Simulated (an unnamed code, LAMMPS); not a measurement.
# An extra electron or hole in glassy 22BaO-78TiO2 (mol %) (89 atoms)

Aim: add and remove one electron in glassy 22BaO-78TiO2 (mol %) (89 atoms), with atoms held and relaxed, and read trapping energy and localisation.

Calculated with the unnamed code; Kohn-Sham DFT, PBEsol, PAW (set soft_1), plane waves.

## 1. The structure

The cell holds 89 atoms: 7 Ba, 25 Ti and 57 O. Its edges and angles: a = 10.811 Å, b = 10.811 Å, c = 10.811 Å, α = 90.0°, β = 90.0°, γ = 90.0°. 89 atoms (7 Ba, 25 Ti, 57 O) placed at random at 4.2 g/cm³, melted at 4000 K for 10 ps at fixed volume with the Morse and Coulomb pair potential with partial charges (Pedone, Malavasi, Menziani, Cormack and Segre, J. Phys. Chem. B 110, 11780 (2006)). Quenched from 4000 K to 300 K at 100 K/ps and fixed volume, held 10 ps at zero pressure.

What the set-up can't give: The quench rate of 100 K/ps is many orders above laboratory rates, so the cell is likely richer in defects and strain than a real sample. The starting topology of bonds comes from the classical model, and needn't be the one that DFT or experiment would give. Only the Γ point is sampled, in a cell whose shortest periodic width is 11 Å. Spin–orbit coupling is left out, which matters for the levels of the heavy elements.

## 2. Single point at the start

The forces at the start show how far the geometry lies from a minimum of this functional.

Contents of input.yaml:

```yaml
crystal:
  lattice:
    - [10.81076, 0.0, 0.0]
    - [0.0, 10.81076, 0.0]
    - [0.0, 0.0, 10.81076]
  atoms:
    - { symbol: Ba, position: [0.10542, 0.7117, 0.4596] }
    - { symbol: Ba, position: [0.17668, 0.53919, 0.14594] }
    - { symbol: Ba, position: [0.93162, 0.1732, 0.99345] }
    - { symbol: Ba, position: [0.56854, 0.39503, 0.83041] }
    - { symbol: Ba, position: [0.76596, 0.6265, 0.6178] }
    - { symbol: Ba, position: [0.27309, 0.95354, 0.85952] }
    - { symbol: Ba, position: [0.70475, 0.96321, 0.42488] }
    - { symbol: Ti, position: [0.31406, 0.17664, 0.05466] }
    - { symbol: Ti, position: [0.27451, 0.61882, 0.809] }
    - { symbol: Ti, position: [0.08192, 0.86764, 0.1433] }
    - { symbol: Ti, position: [0.73903, 0.95727, 0.79859] }
    - { symbol: Ti, position: [0.61114, 0.3546, 0.4404] }
    - { symbol: Ti, position: [0.52437, 0.69062, 0.39246] }
    - { symbol: Ti, position: [0.58477, 0.28951, 0.14158] }
    - { symbol: Ti, position: [0.77303, 0.21411, 0.63528] }
    - { symbol: Ti, position: [0.04804, 0.98578, 0.61515] }
    - { symbol: Ti, position: [0.98103, 0.77372, 0.86563] }
    - { symbol: Ti, position: [0.66, 0.97306, 0.09668] }
    - { symbol: Ti, position: [0.79829, 0.54822, 0.00583] }
    - { symbol: Ti, position: [0.18416, 0.23539, 0.7595] }
    - { symbol: Ti, position: [0.37016, 0.48794, 0.53071] }
    - { symbol: Ti, position: [0.33592, 0.96264, 0.45115] }
    - { symbol: Ti, position: [0.3693, 0.86382, 0.18662] }
    - { symbol: Ti, position: [0.48622, 0.59297, 0.07423] }
    - { symbol: Ti, position: [0.86957, 0.39821, 0.23506] }
    - { symbol: Ti, position: [0.50121, 0.77258, 0.70045] }
    - { symbol: Ti, position: [0.9487, 0.41287, 0.7662] }
    - { symbol: Ti, position: [0.99654, 0.12329, 0.3362] }
    - { symbol: Ti, position: [0.48105, 0.17089, 0.62209] }
    - { symbol: Ti, position: [0.02998, 0.35947, 0.48952] }
    - { symbol: Ti, position: [0.28946, 0.27009, 0.34716] }
    - { symbol: Ti, position: [0.82248, 0.7249, 0.26495] }
    - { symbol: O, position: [0.00332, 0.7551, 0.22925] }
    - { symbol: O, position: [0.98136, 0.0168, 0.46536] }
    - { symbol: O, position: [0.3512, 0.1946, 0.72478] }
    - { symbol: O, position: [0.04191, 0.0168, 0.20995] }
    - { symbol: O, position: [0.97488, 0.44848, 0.3563] }
    - { symbol: O, position: [0.31001, 0.521, 0.68146] }
    - { symbol: O, position: [0.11938, 0.66222, 0.84939] }
    - { symbol: O, position: [0.45411, 0.00954, 0.57437] }
    - { symbol: O, position: [0.244, 0.88246, 0.32394] }
    - { symbol: O, position: [0.31832, 0.02903, 0.11491] }
    - { symbol: O, position: [0.77874, 0.88443, 0.18885] }
    - { symbol: O, position: [0.58782, 0.88993, 0.77588] }
    - { symbol: O, position: [0.22639, 0.79875, 0.09692] }
    - { symbol: O, position: [0.11763, 0.23165, 0.38141] }
    - { symbol: O, position: [0.98457, 0.48487, 0.61757] }
    - { symbol: O, position: [0.71518, 0.3567, 0.05707] }
    - { symbol: O, position: [0.70922, 0.37731, 0.59131] }
    - { symbol: O, position: [0.36847, 0.58382, 0.95298] }
    - { symbol: O, position: [0.21217, 0.17605, 0.92862] }
    - { symbol: O, position: [0.82295, 0.81993, 0.8018] }
    - { symbol: O, position: [0.46133, 0.88602, 0.34232] }
    - { symbol: O, position: [0.7169, 0.37997, 0.31245] }
    - { symbol: O, position: [0.62686, 0.1839, 0.50067] }
    - { symbol: O, position: [0.02966, 0.8425, 0.70867] }
    - { symbol: O, position: [0.51457, 0.89155, 0.08521] }
    - { symbol: O, position: [0.26747, 0.42059, 0.41513] }
    - { symbol: O, position: [0.83196, 0.49371, 0.84268] }
    - { symbol: O, position: [0.8977, 0.21994, 0.2458] }
    - { symbol: O, position: [0.73534, 0.01755, 0.95404] }
    - { symbol: O, position: [0.84385, 0.76527, 0.42599] }
    - { symbol: O, position: [0.87505, 0.26611, 0.758] }
    - { symbol: O, position: [0.03624, 0.90037, 0.97079] }
    - { symbol: O, position: [0.54793, 0.61604, 0.73999] }
    - { symbol: O, position: [0.13895, 0.31264, 0.60828] }
    - { symbol: O, position: [0.0928, 0.09376, 0.72343] }
    - { symbol: O, position: [0.63847, 0.61333, 0.00992] }
    - { symbol: O, position: [0.45424, 0.33987, 0.56573] }
    - { symbol: O, position: [0.55694, 0.76358, 0.53848] }
    - { symbol: O, position: [0.90563, 0.24794, 0.5109] }
    - { symbol: O, position: [0.46464, 0.22852, 0.02737] }
    - { symbol: O, position: [0.8193, 0.57574, 0.18365] }
    - { symbol: O, position: [0.33175, 0.1207, 0.40678] }
    - { symbol: O, position: [0.41788, 0.67964, 0.20124] }
    - { symbol: O, position: [0.25873, 0.271, 0.18551] }
    - { symbol: O, position: [0.53851, 0.51646, 0.44613] }
    - { symbol: O, position: [0.96348, 0.41452, 0.08455] }
    - { symbol: O, position: [0.47933, 0.29, 0.31504] }
    - { symbol: O, position: [0.61524, 0.17636, 0.73001] }
    - { symbol: O, position: [0.64199, 0.1247, 0.1682] }
    - { symbol: O, position: [0.0915, 0.36683, 0.83057] }
    - { symbol: O, position: [0.35141, 0.75652, 0.75663] }
    - { symbol: O, position: [0.65742, 0.69836, 0.30335] }
    - { symbol: O, position: [0.50299, 0.44272, 0.12708] }
    - { symbol: O, position: [0.35279, 0.64422, 0.45772] }
    - { symbol: O, position: [0.90529, 0.68319, 0.98443] }
    - { symbol: O, position: [0.20541, 0.94234, 0.55521] }
    - { symbol: O, position: [0.795, 0.03851, 0.6664] }
kpoints:
  mp_grid: { grid: [1, 1, 1] }
hamiltonian:
  xc: pbesol
  pseudopotentials: { kind: paw, paw: { folder: soft_1 }, xc_functional: pbe }
scf:
  occupations: { method: gaussian, width: 0.025 }
output:
  forces: true
```

Run with:

```bash
> dft run input.yaml --threads 4 --pin off --max-ram 8192MiB --backend cpu --events-out ev --progress --plain --runs-dir out
```

Numbers of over 12 decimals in the logs are rounded to 6 here.

Log:

```text
[...]
Pseudopotentials: kind: paw
Pseudopotential: Ba, paw, valence charge 10, recommended cutoff 420 eV (normal), soft_1/Ba.paw
Pseudopotential: Ti, paw, valence charge 12, recommended cutoff 420 eV (normal), soft_1/Ti.paw
Pseudopotential: O, paw, valence charge 6, recommended cutoff 420 eV (normal), soft_1/O.paw
[... 3 lines on functional and potentials left out ...]
Crystal: 89 atoms, lattice volume = 1263.481 Å³
Basis set: ecut = 420 eV, 24837 PW (Γ), exchange–correlation on 150×150×150 points (8 copies of the dense FFT grid, shifted against one another)
Bands: 445, of which v1, the nominal top of the filled ones, is band 356 counted from 1 (355 counted from 0)
Symmetry: 1 space group operations
Space group: P1 (ITA 1), of the structure as read, at distance tolerance 1.1e-4 Å
k-points: 1
[... 10 lines on functional and potentials left out ...]
Initial density: superposition of atomic densities (chi_scale 0.1, normalization cell, long waves kept (reshape's long-wave potential 0.45 eV rms))
Initial wavefunctions: pseudopotential atomic-orbital guess
[...]
SCF iter   1: F=—  HF=-134986.840528 eV  |F-HF|=—  |Δ(HF+E_count)|=         —  Δρ=5.15e-2  dr2=5.49e1  ethr=3.10e-3  ⟨swp⟩=6.0  Hψ=1684  notcnv=0  defer=16
preconditioner: auto → Resta (q_TF=auto, 2.480 Å⁻¹)  ε∞=6.0  [insulator: Δε(μ)=0.576 eV  Ē_g=10.455 eV  σ=0.025 eV  W_gap=1.00  n_scr=340 (ndim 8)  ℏωp=23.3 eV  f_vac=0.004  D(μ)=0.00/eV (n_scr^D=0)  ε∞_Penn≈6.0]
SCF iter   2: F=—  HF=-134979.300865 eV  |F-HF|=—  |Δ(HF+E_count)|=    7.54e0  Δρ=2.91e-2  dr2=2.02e1  ethr=3.10e-3  ⟨swp⟩=2.0  Hψ=705  notcnv=0  defer=81
SCF iter   3: F=—  HF=-134974.555468 eV  |F-HF|=—  |Δ(HF+E_count)|=    4.75e0  Δρ=7.92e-3  dr2=1.48e0  ethr=2.84e-3  ⟨swp⟩=2.0  Hψ=774  notcnv=0  defer=83
SCF iter   4: F=—  HF=-134974.455091 eV  |F-HF|=—  |Δ(HF+E_count)|=   1.00e-1  Δρ=2.97e-3  dr2=1.82e-1  ethr=2.08e-4  ⟨swp⟩=5.0  Hψ=562  notcnv=0  defer=83
SCF iter   5: F=—  HF=-134974.508971 eV  |F-HF|=—  |Δ(HF+E_count)|=   5.39e-2  Δρ=1.11e-3  dr2=1.79e-2  ethr=2.56e-5  ⟨swp⟩=3.0  Hψ=688  notcnv=0  defer=51
automatic band count: iteration 5 solves 413 bands in place of 445: the levels show a gap, and the empty bands left out lie too high to hold charge; the band table lists the bands solved (type scf.n_extra_bands for more)
SCF iter   6: F=—  HF=-134974.518259 eV  |F-HF|=—  |Δ(HF+E_count)|=   9.29e-3  Δρ=4.47e-4  dr2=3.05e-3  ethr=2.51e-6  ⟨swp⟩=2.0  Hψ=613  notcnv=0  defer=51
SCF iter   7: F=—  HF=-134974.520424 eV  |F-HF|=—  |Δ(HF+E_count)|=   2.17e-3  Δρ=1.68e-4  dr2=4.70e-4  ethr=4.29e-7  ⟨swp⟩=2.0  Hψ=611  notcnv=0  defer=51
[...]
SCF iter  11: F=—  HF=-134974.518204 eV  |F-HF|=—  |Δ(HF+E_count)|=   5.81e-7  Δρ=3.19e-6  dr2=1.61e-7  ethr=2.07e-10  ⟨swp⟩=2.0  Hψ=623  notcnv=0  defer=51
SCF iter  12: F=-134974.518204 eV  HF=-134974.518204 eV  |F-HF|=5.82e-11  |Δ(HF+E_count)|=   9.02e-8  Δρ=1.44e-6  dr2=2.81e-8  ethr=1.40e-11  ⟨swp⟩=4.0  Hψ=1284  notcnv=0
SCF 1 converged in 12 iterations: F = -134974.518204 eV  dr2 = 2.81e-8
[...]
SCF converged after 12 iterations
Free energy (F): -134974.518204 eV
Harris-Foulkes:  -134974.518204 eV  (|F-HF|=5.82e-11)
Internal energy: -134974.518204 eV  (E = F + TS)
E sigma→0 (E₀):  -134974.518204 eV
Fermi energy:    8.127545 eV
--- Per-component energies (eV) ---
[...]
Σ components = -134974.518204   (vs F -134974.518204, Δ=0.00e0)
--- Forces (eV/Å), atoms counted from 1 ---
  atom   1  Ba     0.35571602     0.71641201     0.01210136
  atom   2  Ba    -0.45443035    -0.25250878    -0.29203506
  atom   3  Ba     0.21559820     0.40845041     0.85814519
  atom   4  Ba    -0.10066375    -0.09288360    -0.17289514
[...]
atom  89  O      1.36648184     0.20890917    -1.30260739
  max |Σ_I F_I| component: 2.60e-5 eV/Å
```

The job ended after 13 s (4 threads of Intel Xeon Platinum 8375C at 2.90GHz (Ice Lake), shared host; peak memory 2.1 GiB).

The r.m.s. force at the start is 1.0 eV/Å.

## 3. Relaxation

With the cell held, the atoms are moved downhill towards a nearby minimum.

Contents of input.yaml:

```yaml
crystal:
  lattice:
    - [10.81076, 0.0, 0.0]
    - [0.0, 10.81076, 0.0]
    - [0.0, 0.0, 10.81076]
  atoms:
    [... the 89 atom lines of step 2 ...]
kpoints:
  mp_grid: { grid: [1, 1, 1] }
hamiltonian:
  xc: pbesol
  pseudopotentials: { kind: paw, paw: { folder: soft_1 }, xc_functional: pbe }
scf:
  occupations: { method: gaussian, width: 0.025 }
output:
  forces: true
relax:
  f_tol: 0.05
  max_steps: 120
```

Log:

```text
[...]
Crystal: 89 atoms, lattice volume = 1263.481 Å³
Basis set: ecut = 420 eV, 24837 PW (Γ), exchange–correlation on 150×150×150 points (8 copies of the dense FFT grid, shifted against one another)
Bands: 445, of which v1, the nominal top of the filled ones, is band 356 counted from 1 (355 counted from 0)
Symmetry: 1 space group operations
[...]
k-points: 1
[...]
SCF iter   1: F=—  HF=-134986.840528 eV  |F-HF|=—  |Δ(HF+E_count)|=         —  Δρ=5.15e-2  dr2=5.49e1  ethr=3.10e-3  ⟨swp⟩=6.0  Hψ=1684  notcnv=0  defer=16
[...]
SCF iter   8: F=—  HF=-134974.518152 eV  |F-HF|=—  |Δ(HF+E_count)|=   3.74e-4  Δρ=5.85e-5  dr2=6.06e-5  ethr=6.70e-8  ⟨swp⟩=2.0  Hψ=607  notcnv=0  defer=83
SCF iter   9: F=-134974.518200 eV  HF=-134974.518199 eV  |F-HF|=9.84e-7  |Δ(HF+E_count)|=   4.71e-5  Δρ=2.37e-5  dr2=8.41e-6  ethr=8.51e-9  ⟨swp⟩=4.0  Hψ=1077  notcnv=0
SCF 1 converged in 9 iterations: F = -134974.518200 eV  dr2 = 8.41e-6
[...]
relax step   1: F+E_penalty+E_count = -134974.51819982 eV  Δ(F+E_penalty+E_count) = +0.000e0 eV  max|allowed force component| = 3.589e0 eV/Å  Δτ_max = 0.0000 Å  (9 SCF iters, dr2 threshold 6.25e-5 eV, accepted)
[...]
relax step   2: F+E_penalty+E_count = -134978.78972618 eV  Δ(F+E_penalty+E_count) = -4.272e0 eV  max|allowed force component| = 1.623e0 eV/Å  Δτ_max = 0.1950 Å  (8 SCF iters, dr2 threshold 1.00e-4 eV, accepted)
[...]
relax step   3: F+E_penalty+E_count = -134980.40619444 eV  Δ(F+E_penalty+E_count) = -1.616e0 eV  max|allowed force component| = 7.379e-1 eV/Å  Δτ_max = 0.1976 Å  (8 SCF iters, dr2 threshold 1.00e-4 eV, accepted)
relax step   4: F+E_penalty+E_count = -134980.98115444 eV  Δ(F+E_penalty+E_count) = -5.750e-1 eV  max|allowed force component| = 5.823e-1 eV/Å  Δτ_max = 0.1961 Å  (7 SCF iters, dr2 threshold 1.00e-4 eV, accepted)
relax step   5: F+E_penalty+E_count = -134981.52555746 eV  Δ(F+E_penalty+E_count) = -5.444e-1 eV  max|allowed force component| = 3.980e-1 eV/Å  Δτ_max = 0.2000 Å  (8 SCF iters, dr2 threshold 7.01e-5 eV, accepted)
relax step   6: F+E_penalty+E_count = -134981.74725504 eV  Δ(F+E_penalty+E_count) = -2.217e-1 eV  max|allowed force component| = 3.579e-1 eV/Å  Δτ_max = 0.1949 Å  (8 SCF iters, dr2 threshold 7.40e-5 eV, accepted)
relax step   7: F+E_penalty+E_count = -134981.84251758 eV  Δ(F+E_penalty+E_count) = -9.526e-2 eV  max|allowed force component| = 5.842e-1 eV/Å  Δτ_max = 0.2000 Å  (8 SCF iters, dr2 threshold 5.98e-5 eV, accepted)
relax step   8: F+E_penalty+E_count = -134981.92434313 eV  Δ(F+E_penalty+E_count) = -8.183e-2 eV  max|allowed force component| = 2.105e-1 eV/Å  Δτ_max = 0.0600 Å  (6 SCF iters, dr2 threshold 1.00e-4 eV, accepted)
relax step   9: F+E_penalty+E_count = -134981.95315371 eV  Δ(F+E_penalty+E_count) = -2.881e-2 eV  max|allowed force component| = 3.102e-1 eV/Å  Δτ_max = 0.2000 Å  (9 SCF iters, dr2 threshold 5.75e-6 eV, accepted)
relax step  10: F+E_penalty+E_count = -134982.01240355 eV  Δ(F+E_penalty+E_count) = -5.925e-2 eV  max|allowed force component| = 1.629e-1 eV/Å  Δτ_max = 0.0550 Å  (8 SCF iters, dr2 threshold 1.25e-5 eV, accepted)
relax step  11: F+E_penalty+E_count = -134981.94873266 eV  Δ(F+E_penalty+E_count) = +6.367e-2 eV  max|allowed force component| = 3.856e-1 eV/Å  Δτ_max = 0.2000 Å  (10 SCF iters, dr2 threshold 7.31e-6 eV, rejected (line search))
relax step  12: F+E_penalty+E_count = -134982.04776719 eV  Δ(F+E_penalty+E_count) = -3.536e-2 eV  max|allowed force component| = 8.096e-2 eV/Å  Δτ_max = 0.0995 Å  (13 SCF iters, accepted)
relax step  13: F+E_penalty+E_count = -134982.05697324 eV  Δ(F+E_penalty+E_count) = -9.206e-3 eV  max|allowed force component| = 9.858e-2 eV/Å  Δτ_max = 0.0711 Å  (11 SCF iters, accepted)
relax step  14: F+E_penalty+E_count = -134982.06468963 eV  Δ(F+E_penalty+E_count) = -7.716e-3 eV  max|allowed force component| = 6.505e-2 eV/Å  Δτ_max = 0.0324 Å  (9 SCF iters, accepted)
relax step  15: F+E_penalty+E_count = -134982.07215055 eV  Δ(F+E_penalty+E_count) = -7.461e-3 eV  max|allowed force component| = 8.213e-2 eV/Å  Δτ_max = 0.0367 Å  (10 SCF iters, accepted)
relax step  16: F+E_penalty+E_count = -134982.07596231 eV  Δ(F+E_penalty+E_count) = -3.812e-3 eV  max|allowed force component| = 5.669e-2 eV/Å  Δτ_max = 0.0258 Å  (7 SCF iters, dr2 threshold 2.94e-6 eV, accepted)
relax step  17: F+E_penalty+E_count = -134982.04753456 eV  Δ(F+E_penalty+E_count) = +2.843e-2 eV  max|allowed force component| = 2.159e-1 eV/Å  Δτ_max = 0.1861 Å  (13 SCF iters, rejected (line search))
[...]
relax step  18: F+E_penalty+E_count = -134982.08316347 eV  Δ(F+E_penalty+E_count) = -7.201e-3 eV  max|allowed force component| = 3.565e-2 eV/Å  Δτ_max = 0.0766 Å  (12 SCF iters, accepted)
SCF converged after 12 iterations
Free energy (F): -134982.083163 eV
[...]
Internal energy: -134982.083163 eV  (E = F + TS)
E sigma→0 (E₀):  -134982.083163 eV
Fermi energy:    7.654945 eV
[...]
Σ components = -134982.083163   (vs F -134982.083163, Δ=0.00e0)
--- Forces (eV/Å), atoms counted from 1 ---
  atom   1  Ba     0.00921894     0.01284608     0.00886123
  atom   2  Ba    -0.00653265    -0.00139914    -0.00764977
  atom   3  Ba    -0.00588696     0.00382964     0.00338999
  atom   4  Ba    -0.00357671     0.00187430     0.01543574
[...]
atom  89  O      0.00176726     0.00839263    -0.01444642
  max |Σ_I F_I| component: 9.52e-5 eV/Å
--- Relaxed structure (18 steps of the walk, 16 accepted, 0 SCFs on fresh bases) ---
  F+E_penalty+E_count = -134982.08316347 eV   max|allowed force component| = 3.565e-2 eV/Å
  atoms:
    - { symbol: Ba, position: [0.113251, 0.706849, 0.455428] }
    - { symbol: Ba, position: [0.135034, 0.549612, 0.086741] }
    - { symbol: Ba, position: [0.942875, 0.167341, 1.010863] }
    - { symbol: Ba, position: [0.569067, 0.399219, 0.848569] }
[...]
- { symbol: O, position: [0.770637, 0.031783, 0.657369] }
```

Wall time 2.6 min (4 threads); peak memory 2.1 GiB; 9.6 min of CPU time.

The relaxation converged after 18 steps, 7.56 eV below its start, with a largest force component of 0.036 eV/Å.

[end of part 1 of 4]

[Logs are printed without paths, hosts, clocks, repeated set-up lines and the standing remarks that a program may print on its own settings, such as how far it seeks lower states.]

[Hosts, paths, dates, database ids (printed as entryN), source tags and the programs' standing remarks are cut or masked in the printed files.]
